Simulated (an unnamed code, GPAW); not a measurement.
TePtS sheet (P3m1):

```xyz
3
Lattice="3.8345 0.0000 0.0000 -1.9173 3.3208 0.0000 0.0000 0.0000 18.6590" Properties=species:S:1:pos:R:3 pbc="T T T"
Pt    0.0000    2.2139    9.4496
Te    1.9173    3.3208    8.0184
S     1.9173    1.1069   10.6406
```

**Question.** How large are the leading components of χ(2) far below the gap, by density functional theory with PBE and revPBE, without spin-orbit coupling?

**Answer.** By program:

```csv
component,"GPAW, revPBE, without local fields, mesh 18×18×1 (nm·pm/V)","unnamed code, PBE, with local fields (nm·pm/V)"
xxy,152.7,238.3
xxz,134.3,27.3
yyy,-,238.3
yyz,-,27.3
zxx,160.0,-
zzz,11.0,-
```

Sizes are given without sign; a dash marks a component that a run didn't give. The space group P3m1 has no centre of inversion. The columns differ in physics, since local fields as a rule lower χ(2), and sums over mesh points converge slowly, so differences of tens of per cent are common.

Cells made by substitution are models, which may or may not match a known phase.

Measured cost of this study's runs, whether or not they are used above (TePtS, 3 atoms), on shared hosts:

| program | run | level | k-mesh | cutoff | hardware | wall time |
| --- | --- | --- | --- | --- | --- | --- |
| unnamed code | cell relaxation | revPBE | 7×7×1 | 420 eV | 1 thread of Arm Neoverse V1 | 55 s |
| unnamed code | cell relaxation | PBE | 8×8×1 | 420 eV | 4 threads of AMD EPYC 9R45 (Zen 5) | 7.9 s |
| unnamed code | SCF and bands | PBE | 8×8×1 | 420 eV | 4 threads of AMD EPYC 9R45 (Zen 5) | 4.2 s |
| unnamed code | dielectric response | PBE | 8×8×1 | 420 eV | 4 threads of AMD EPYC 9R45 (Zen 5) | 4.6 min |

Each time is that of one step. Some steps read the files of earlier runs, which need not all be listed here.

[Logs are printed without paths, hosts, clocks, repeated set-up lines and the standing remarks that a program may print on its own settings, such as how far it seeks lower states.]
